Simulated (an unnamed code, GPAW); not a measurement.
# Polarisability and absorbance of two-dimensional TiBr (model structure), part 2 of 2

A sheet has no bulk dielectric constant, so the results for TiBr (model structure) are given per area. The cell was made here by substitution or stacking, whether or not such a phase is known. The cell is first relaxed with the unnamed code.

GPAW 26.7.0; DFT, PBE, plane-wave PAW (GPAW data sets), scalar-relativistic, RPA, optical limit.

So far: The structure; Relaxation.

### Step 3. Ground state

First the ground state: is it a metal or has it a gap?

This step: DFT, PBE, plane-wave PAW (GPAW data sets), scalar-relativistic, ground state (GPAW 26.7.0).

The cell differs from the one that the last finished run ended in (c 35.902 → 22.341 Å).

gs.py reads:

```python
from ase import Atoms
from ase.dft.bandgap import bandgap
from gpaw import GPAW, PW, FermiDirac

atoms = Atoms(['Br', 'Br', 'Ti', 'Ti'],
              cell=[[3.304802228276, 0.000000002922, 0.000000000000],
                    [-1.652401116669, 2.862042682710, 0.000000000000],
                    [0.000000000000, 0.000000000000, 22.341300550000]],
              scaled_positions=[[1.000000000000, 1.000000000000, 0.370432916200],
                                [0.333333333333, 0.666666666667, 0.629567083800],
                                [1.000000000000, 1.000000000000, 0.548904402300],
                                [0.333333333333, 0.666666666667, 0.451095597700]],
              pbc=[True, True, False])
atoms.calc = GPAW(mode=PW(450), xc='PBE', kpts={'size': (8, 8, 1), 'gamma': True},
                  occupations=FermiDirac(0.05), maxiter=150, txt='gs.txt')
print('energy (eV)', atoms.get_potential_energy())
print('Fermi level (eV)', atoms.calc.get_fermi_level())
print('valence electrons', atoms.calc.get_number_of_electrons())
print('gap (eV)', bandgap(atoms.calc, output=None)[0])
print('direct gap (eV)', bandgap(atoms.calc, direct=True, output=None)[0])
atoms.calc.write('gs.gpw')
```

The run is started by

```
$ OMP_NUM_THREADS=1 python gs.py
```

Numbers of over 12 decimals in the logs are rounded to 6 here.

The log of the run:

```text
__  _  _
 | _ |_)|_||  |
 |__||  | ||/\| - 26.7.0

Versions:
  Python: 3.12.14
  ASE:    3.29.0
  Numpy:  2.5.5
  Scipy:  1.18.1
  Libxc:  7.0.0

Input parameters:
  mode=PW(ecut=450.000000),
  kpts=MonkhorstPack(size=(8, 8, 1), gamma=True),
  maxiter=150,
  occupations=Occupations(name='fermi-dirac', width=0.05, fixmagmom=False),
  xc=XC(name='PBE')

Diagonalizing LCAO Hamiltonian
Converting LCAO to pw mode

       Br

            Ti

       Ti

            Br

Atoms  # Å, Bohr magnetons
|   | symbol |         x |        y |         z |    initial magnetic moments |
| 0 |     Br |  1.652401 | 2.862043 |  8.275953 | ( 0.0000,  0.0000,  0.0000) |
| 1 |     Br | -0.000000 | 1.908028 | 14.065347 | ( 0.0000,  0.0000,  0.0000) |
| 2 |     Ti |  1.652401 | 2.862043 | 12.263238 | ( 0.0000,  0.0000,  0.0000) |
| 3 |     Ti | -0.000000 | 1.908028 | 10.078062 | ( 0.0000,  0.0000,  0.0000) |

Unit cell  # Å
| periodic |         x |        y |         z |   lengths |     angles |
|      yes |  3.304802 | 0.000000 |  0.000000 |  3.304802 |  90.000000 |
|      yes | -1.652401 | 2.862043 |  0.000000 |  3.304802 |  90.000000 |
|       no |  0.000000 | 0.000000 | 22.341301 | 22.341301 | 120.000000 |

Number of symmetries: 6
Symmetry operations  # r_c * U_cc + t_c -> r_c
|   | kind |            matrix            |
| 0 |  σ   |  1, 1, 0,  0,-1, 0,  0, 0, 1 |
| 1 |  E   |  1, 0, 0,  0, 1, 0,  0, 0, 1 |
| 2 |  C3  |  0, 1, 0, -1,-1, 0,  0, 0, 1 |
| 3 |  σ   |  0,-1, 0, -1, 0, 0,  0, 0, 1 |
| 4 |  σ   | -1, 0, 0,  1, 1, 0,  0, 0, 1 |
| 5 |  C3  | -1,-1, 0,  1, 0, 0,  0, 0, 1 |

BZ-sampling:
  Number of BZ points: 64
  Number of IBZ points: 10

  Monkhorst-Pack size: [8, 8, 1]
  Monkhorst-Pack shift: [0.0625, 0.0625, 0.0]

K-points  # in reciprocal-cell coordinates
|   |                                coordinates |     weight |
| 0 | (  0.00000000,   0.00000000,   0.00000000) | 0.01562500 |
| 1 | (  0.12500000,   0.00000000,   0.00000000) | 0.09375000 |
| 2 | (  0.25000000,  -0.12500000,   0.00000000) | 0.09375000 |
| 3 | (  0.25000000,   0.00000000,   0.00000000) | 0.09375000 |
| 4 | (  0.37500000,  -0.12500000,   0.00000000) | 0.18750000 |
| 5 | (  0.37500000,   0.00000000,   0.00000000) | 0.09375000 |
| 6 | (  0.37500000,   0.37500000,   0.00000000) | 0.09375000 |
| 7 | (  0.50000000,   0.25000000,   0.00000000) | 0.09375000 |
| 8 | (  0.50000000,   0.37500000,   0.00000000) | 0.18750000 |
| 9 | (  0.50000000,   0.50000000,   0.00000000) | 0.04687500 |

Plane wave coefficients: 4594
Cutoff: 450.000000 eV

Spin-components: 1 (collinear spins)
Bands:           27
Projectors:      22
Spin-degeneracy: 2
Datatype:        complex128

Parallelization:
  kpt:    1
  domain: 1
  band:   1

Density:
  Valence electrons: 38.0
  Components: 1
  Grid points: [ 18  18 112]
  Charge: 0.0  # |e|

Potential:
  Grid points: [ 18  18 112]

species:
  Br:
    name:    Bromine
    id:
    Z:       35.0
    valence: 7
    core:    28
    charge:  0.0  # [|e|]
    compensation charges:
      type: gauss
      rc: 0.35  # [Å]
      lmax: 2
    cutoffs:
      filter: 1.98  # [Å]
      core: 2.38  # [Å]
    projectors
    | kind |    occ | energy [eV] | rcut [Å] |
    |   4s |  2.000 |     -20.121 |    1.111 |
    |   4p |  5.000 |      -7.861 |    1.111 |
    |    s |        |       7.091 |    1.111 |
    |    p |        |      19.351 |    1.111 |
    |    d |        |       0.000 |    1.111 |

    Using partial waves for Br as LCAO basis

  Ti:
    name:    Titanium
    id:
    Z:       22.0
    valence: 12
    core:    10
    charge:  0.0  # [|e|]
    compensation charges:
      type: gauss
      rc: 0.38  # [Å]
      lmax: 2
    cutoffs:
      filter: 2.23  # [Å]
      core: 1.02  # [Å]
    projectors
    | kind |    occ | energy [eV] | rcut [Å] |
    |   3s |  2.000 |     -62.623 |    1.270 |
    |   4s |  2.000 |      -4.466 |    1.270 |
    |   3p |  6.000 |     -38.862 |    1.058 |
    |   4p |  0.000 |      -1.466 |    1.058 |
    |   3d |  2.000 |      -4.258 |    1.058 |
    |    d |        |      22.953 |    1.058 |

    Using partial waves for Ti as LCAO basis

Reference energy: -188252.524022  # eV

eigensolver:
  PPCG
  Converge bands: occupied
  niter=2

density mixing:
  MSR1-Mixer
  Pratt-step length: 0.05
  Maximum mixing coefficient: 0.75
  Old densities: 10
  SVD Regularization: 0.005
  Good broyden scale: 1.0
  Trust region scale: 1.0
  Backstep threshold: 4.0
  History deletion threshold: 6.0
  Fourier metric: weight=20.0, sigma=0.015

occupation numbers:
  Fermi-Dirac:
    width: 0.0500  # eV

poisson solver:
  ecut: 3600.000000  # eV

xc functional:
  name: PBE with 2 nearest neighbor stencil

convergence criteria:
- Maximum [total energy] change in last 3 cyles: 0.0005 eV / valence electron
- Maximum integral of absolute [dens]ity change: 0.0001 electrons / valence electron
- Maximum integral of absolute [eigenst]ate change: 4e-08 eV^2 / valence electron
maximum number of iterations: 150

SCF iterations
|iter     |      energy | eigst |  dens |
|iter:   1||  -20.809866 | -0.02 |       |
|iter:   2||  -20.208848 | -1.78 | -1.20 |
|iter:   3||  -19.496069 | -0.90 | -1.27 |
|iter:   4||  -19.442757 | -2.11 | -1.65 |
|iter:   5||  -19.446412 | -2.68 | -1.93 |
|iter:   6||  -19.446338c| -3.45 | -2.58 |
|iter:   7||  -19.446440c| -4.17 | -3.08 |
|iter:   8||  -19.446454c| -4.82 | -3.69 |
|iter:   9||  -19.446456c| -5.25 | -4.22c|
|iter:  10||  -19.446457c| -5.74 | -4.74c|
|iter:  11||  -19.446457c| -6.16 | -4.67c|
|iter:  12||  -19.446457c| -6.58 | -4.89c|
|iter:  13||  -19.446457c| -6.96 | -5.73c|
|iter:  14||  -19.446457c| -7.39 | -6.16c|
|iter:  15||  -19.446457c| -7.63c| -6.36c|

Converged in 15 steps
Energy contributions relative to reference atoms: (reference = -188252.524022)

Energy contributions:
  Kinetic:          25.679419
  Coulomb:         -24.933655
  Zero:             -0.168449
  External:          0.000000
  Xc:              -20.012124
  Entropy:          -0.023296
  Spinorbit:         0.000000
  ----------------------------
  Free energy:     -19.458105
  Extrapolated:    -19.446457

dipole moment: (-39.792940, 22.974459, -0.000035)  # |e|*Ang

Fermi level: 0.301
Eigenvalues  # (at kpt = [0.000, 0.000, 0.000])
| band index |      eig [eV] | occ [0-2] |
|          0 |       -57.018 |     2.000 |
|        ... |               |           |
|         10 |        -6.072 |     2.000 |
|         11 |        -5.565 |     2.000 |
|         12 |        -2.162 |     2.000 |
|         13 |        -2.162 |     2.000 |
|         14 |        -2.058 |     2.000 |
|         15 |        -2.058 |     2.000 |
|         16 |        -1.949 |     2.000 |
|         17 |        -0.828 |     2.000 |
|         18 |         0.484 |     0.050 |
|         19 |         0.484 |     0.050 |
|         20 |         1.076 |     0.000 |
|         21 |         1.076 |     0.000 |
|         22 |         1.100 |     0.000 |
|         23 |         2.214 |     0.000 |
|         24 |         2.214 |     0.000 |
|         25 |         2.234 |     0.000 |
|         26 |         2.234 |     0.000 |

No gap
No difference between direct/indirect transitions
vacuum-level: 4.386  # V

--- standard output ---
energy (eV) -19.446457
Fermi level (eV) 0.300662
valence electrons 38.0
gap (eV) 0.0
direct gap (eV) 0.0
```

This run has no spin polarisation, although Ti can carry a moment.

This step gave:

| Item | Value |
| --- | --- |
| energy | -19.45 eV |
| Fermi energy | 0.3007 eV |
| electrons | 38 |

There are states at the Fermi level within the smearing, so the occupations stay smeared and the carriers get a Drude term.

### Step 4. Bands for the response

The response needs many more empty bands than the density does.

This step: DFT, PBE, plane-wave PAW (GPAW data sets), scalar-relativistic, bands at fixed density (GPAW 26.7.0).

nscf.py reads:

```python
from ase.dft.bandgap import bandgap
from gpaw import GPAW, FermiDirac

calc = GPAW('gs.gpw').fixed_density(kpts={'size': (30, 30, 1), 'gamma': True}, nbands=65, convergence={'bands': 59},
                                    occupations=FermiDirac(0.05), txt='nscf.txt')
print('gap (eV)', bandgap(calc, output=None)[0])
print('direct gap (eV)', bandgap(calc, direct=True, output=None)[0])
print('top band over the Fermi level (eV)', min(calc.get_eigenvalues(kpt=k)[58] for k in range(len(calc.get_ibz_k_points()))) - calc.get_fermi_level())
calc.write('full.gpw', mode='all')
```

The run is started by

```
$ OMP_NUM_THREADS=1 python nscf.py
```

The log of the run:

```text
Diagonalizing LCAO Hamiltonian
Converting LCAO to pw mode
convergence criteria:
- Maximum integral of absolute [eigenst]ate change: 4e-08 eV^2 / valence electron
maximum number of iterations: 150

SCF iterations
|iter     |      energy | eigst |  dens |
|iter:   1||             | +3.19 |       |
|iter:   2||             | +1.94 |       |
|iter:   3||             | +0.90 |       |
|iter:   4||             | -0.33 |       |
|iter:   5||             | -1.23 |       |
|iter:   6||             | -2.15 |       |
|iter:   7||             | -2.90 |       |
|iter:   8||             | -3.69 |       |
|iter:   9||             | -4.30 |       |
|iter:  10||             | -5.00 |       |
|iter:  11||             | -5.62 |       |
|iter:  12||             | -6.27 |       |
|iter:  13||             | -6.89 |       |
|iter:  14||             | -7.41c|       |
SCF steps: 14
  __  _  _
 | _ |_)|_||  |
 |__||  | ||/\| - 26.7.0

Versions:
  Python: 3.12.14
  ASE:    3.29.0
  Numpy:  2.5.5
  Scipy:  1.18.1
  Libxc:  7.0.0

Input parameters:
  mode=PW(ecut=450.000000),
  convergence={'bands': 59},
  gpts=array([ 18,  18, 112]),
  kpts=MonkhorstPack(size=(30, 30, 1), gamma=True),
  maxiter=150,
  nbands=65,
  occupations=Occupations(name='fermi-dirac', width=0.05, fixmagmom=False),
  parallel={},
  xc=XC(name='PBE')

--- standard output ---
gap (eV) 0.0
direct gap (eV) 0.0
top band over the Fermi level (eV) 15.785630
```

### Step 5. Dielectric function, RPA

Local fields let the induced charge screen the field inside the cell, which as a rule lowers ε, most along directions where the density is uneven.

This step: DFT, PBE, plane-wave PAW (GPAW data sets), scalar-relativistic, RPA, optical limit (GPAW 26.7.0).

df.py reads:

```python
from gpaw.response.df import DielectricFunction

df = DielectricFunction('full.gpw', frequencies={'type': 'nonlinear', 'domega0': 0.03, 'omega2': 8},
                        ecut=30,
                        eta=0.1,
                        nbands=59,
                        truncation='2D',
                        rate=0.1,
                        txt='df.txt')
for direction in ['x', 'z']:
    df.get_polarizability(xc='RPA', direction=direction, filename=f'df_{direction}.csv')
```

The run is started by

```
$ OMP_NUM_THREADS=1 python df.py
```

The log of the run:

```text
Using integrator: PointIntegrator
NonLinearFrequencyDescriptor(from 0.000 to 77.231 eV, 516 points)
Nonperiodic BCs:  [False False  True]
Using integrator: PointIntegrator
NonLinearFrequencyDescriptor(from 0.000 to 77.231 eV, 516 points)
Nonperiodic BCs:  [False False  True]
Using integrator: PointIntegrator

Calculating chi0 body with:
    Ground state adapter containing:
    Number of spins: 1
    Number of kpoints: 900
    Number of irreducible kpoints: 91
    Number of completely occupied states: 17
    Number of partially occupied states: 21

    Linear response parametrization:
    q_c: [0.0, 0.0, 0.0]
    Number of frequency points: 516
    Planewave cutoff: 30.0
    Number of bands: 59
    Number of planewaves: 97
    Broadening (eta): 0.1

Integrating chi0 body.

Symmetries of q_c:
    Direct symmetries (Uq -> q): 6
    Indirect symmetries (TUq -> q): 6
In total 12 allowed symmetries.

91 groups of equivalent kpoints. 89.888889% reduction.

Integral kind: spectral function

Calculating chi0 optical extensions with:
    Ground state adapter containing:
    Number of spins: 1
    Number of kpoints: 900
    Number of irreducible kpoints: 91
    Number of completely occupied states: 17
    Number of partially occupied states: 21

    Linear response parametrization:
    Number of frequency points: 516
    Planewave cutoff: 30.0
    Number of bands: 59
    Number of planewaves: 97
    Broadening (eta): 0.1
Integrating chi0 head and wings.

Symmetries of q_c:
    Direct symmetries (Uq -> q): 6
    Indirect symmetries (TUq -> q): 6
In total 12 allowed symmetries.

91 groups of equivalent kpoints. 89.888889% reduction.

Integral kind: spectral function wings

Calculating drude chi0 with:
    Number of frequency points:516
    Plasma frequency decay rate: 0.1 eV

    Ground state adapter containing:
    Number of spins: 1
    Number of kpoints: 900
    Number of irreducible kpoints: 91
    Number of completely occupied states: 17
    Number of partially occupied states: 21

Symmetries of q_c:
    Direct symmetries (Uq -> q): 6
    Indirect symmetries (TUq -> q): 6
In total 12 allowed symmetries.

91 groups of equivalent kpoints. 89.888889% reduction.

Integral kind: intraband
Plasma frequency:
[[0.98-0.j 0.  -0.j 0.  -0.j]
 [0.  -0.j 0.98-0.j 0.  -0.j]
 [0.  -0.j 0.  -0.j 0.03+0.j]]
```

Read-outs, printed or worked out from the files:

| Quantity | Value |
| --- | --- |
| strongest absorbance peak | 10.43 eV |
| peak absorbance | 15.98 % |

Some rows of df_x.csv (energy; Re and Im without local fields; Re and Im with them):

```text
0.000000, 216.189331, -0.000000, 215.812928, -0.000000
0.460735, 5.057315, 15.652039, 4.550584, 15.719356
0.943989, 7.883694, 13.147921, 7.748067, 12.610901
1.451455, -2.834089, 14.294758, -2.859718, 15.154307
1.984998, 0.529627, 4.813925, -0.445216, 4.460154
2.546682, 3.904022, 4.063294, 3.493151, 3.882746
3.138794, 2.944537, 8.232514, 3.059991, 6.481881
3.763875, 0.266249, 4.973122, 0.325122, 5.512966
4.424758, -0.666258, 3.467375, -1.017803, 3.389154
5.124608, 0.385240, 2.642222, -0.062635, 2.421265
5.866977, 0.615344, 2.170661, 0.332529, 2.091098
6.655862, 0.493941, 3.029115, 0.142893, 2.723944
7.495775, -0.287391, 1.905078, -0.453956, 1.761788
8.391833, 1.087449, 2.471735, 0.668953, 2.246414
9.349861, 0.185495, 2.058907, -0.309597, 1.796799
10.376517, -0.184676, 4.258856, 0.008311, 2.875667
11.479449, -1.421961, 2.250813, -1.131228, 1.770592
12.667487, -1.156171, 2.178534, -0.596774, 1.483286
13.950874, -1.592586, 1.251477, -1.003118, 1.331931
15.341572, -1.300541, 0.849843, -0.895911, 0.981419
```

The absorbance of the free sheet, E ∥ x has structure finer than the step of the table below, so its rows give means over 0.5 eV, whole bins alone (the curve runs from 0.305 to 15.7 eV). Peaks (eV: height): 1.35: 13.4, 3.34: 15.2, 3.85: 12.4, 7.10: 10.8, 8.89: 13.6, 10.45: 16.0, 13.00: 11.9.

Absorbance of the free sheet, E ∥ x against photon energy; means over each step:

photon energy (eV), absorbance of the free sheet, E ∥ x (%) and a bar from the least value:
```
      1.0        7.3 ######
      1.5       10.2 ###############
      2.0        5.1 
      2.5        5.6 #
      3.0       10.2 ###############
      3.5       12.3 #####################
      4.0       11.4 ##################
      4.5        8.6 ##########
      5.0        7.5 #######
      5.5        7.6 #######
      6.0        7.8 ########
      6.5        9.8 ##############
      7.0       10.4 ###############
      7.5        7.8 ########
      8.0        7.6 #######
      8.5       11.1 #################
      9.0       12.1 ####################
      9.5        9.7 #############
     10.0       12.5 #####################
     10.5       15.5 ##############################
     11.0       14.7 ############################
     11.5       11.9 ###################
     12.0       10.4 ###############
     12.5       10.2 ###############
     13.0       11.5 ###################
     13.5       10.9 #################
     14.0       10.3 ###############
     14.5        9.5 #############
     15.0        8.4 #########
```

The Im polarisability per area has structure finer than the step of the table below, so its rows give means over 0.5 eV, whole bins alone (the curve runs from 0.305 to 15.7 eV). Peaks (eV: height): E ∥ x 1.35: 18.1, 3.34: 8.52; E ∥ z 10.88: 0.346, 13.43: 0.459.

Im polarisability per area against photon energy; means over each step:

```csv
photon energy (eV),E ∥ x (Å),E ∥ z (Å)
1.0,12.4,0.00258
1.5,12.5,0.00318
2.0,4.33,0.00397
2.5,3.70,0.00588
3.0,5.92,0.0120
3.5,6.42,0.0127
4.0,5.09,0.0130
4.5,3.32,0.0241
5.0,2.54,0.0499
5.5,2.36,0.0654
6.0,2.22,0.112
6.5,2.64,0.0809
7.0,2.63,0.0879
7.5,1.79,0.0838
8.0,1.62,0.0704
8.5,2.31,0.115
9.0,2.43,0.130
9.5,1.78,0.203
10.0,2.27,0.253
10.5,2.77,0.271
11.0,2.49,0.323
11.5,1.85,0.290
12.0,1.52,0.247
12.5,1.43,0.304
13.0,1.59,0.378
13.5,1.44,0.448
14.0,1.30,0.401
14.5,1.14,0.427
15.0,0.966,0.428
```

The Re polarisability per area by photon energy:

```csv
photon energy (eV),E ∥ x (Å),E ∥ z (Å)
0.5,4.84,0.561
1.0,7.24,0.567
1.5,-3.97,0.571
2.0,-0.377,0.577
2.5,3.29,0.584
3.0,3.31,0.592
3.5,-1.07,0.596
4.0,-0.628,0.611
4.5,-0.931,0.637
5.0,-0.314,0.637
5.5,-0.257,0.669
6.0,0.429,0.627
6.5,0.398,0.627
7.0,-0.0792,0.641
7.5,-0.448,0.629
8.0,0.484,0.701
8.5,0.564,0.705
9.0,-0.433,0.753
9.5,0.0640,0.754
10.0,0.564,0.765
10.5,-0.324,0.730
11.0,-0.834,0.677
11.5,-1.10,0.659
12.0,-0.921,0.694
12.5,-0.706,0.761
13.0,-0.734,0.800
13.5,-0.903,0.704
14.0,-1.00,0.707
14.5,-0.984,0.693
15.0,-0.926,0.734
15.5,-0.951,0.811
```

### Step 6. Outcome

```yaml
strongest_absorbance_peak: 10.4 eV
peak_absorbance: 16.0 %
```

What this shows: At this level (PBE, RPA) the TiBr sheet is metallic or nearly so and absorbs 4.3 % of green light at normal incidence. In the base run the highest peak of the absorbance, the carriers’ rise at the lowest energies apart, is 16.0 % of normally incident light, at 10.43 eV (E ∥ x, up to 16 eV). The carriers' damping of 0.1 eV is typed, not computed; it shapes the response at the lowest energies. The run has no spin polarisation; magnetic order or correlation, untested here, could change the spectrum. The sum runs over mesh points, so small or evenly spaced maxima can still be ripples of the mesh. The curves end at 16 eV, about where the summed bands run out. GPAW gives the polarisability directly, with the Coulomb interaction cut off across the sheet. In this version of GPAW the matrix elements of the optical limit are incomplete, which can lower ε − 1 by up to a tenth where first-row anions or d states rule, and shift it by more in d metals. GPAW's carrier term has the form −ωp²/(ω + i·rate)², which damps like twice the rate and fails at low energy, so the curves leave the lowest energies out.

[Machine, clock and banner lines and Python warnings are left out of the logs.]

[Logs are printed without paths, hosts, clocks, repeated set-up lines and the standing remarks that a program may print on its own settings, such as how far it seeks lower states.]

[Hosts, paths, dates, database ids (printed as entryN), source tags and the programs' standing remarks are cut or masked in the printed files.]
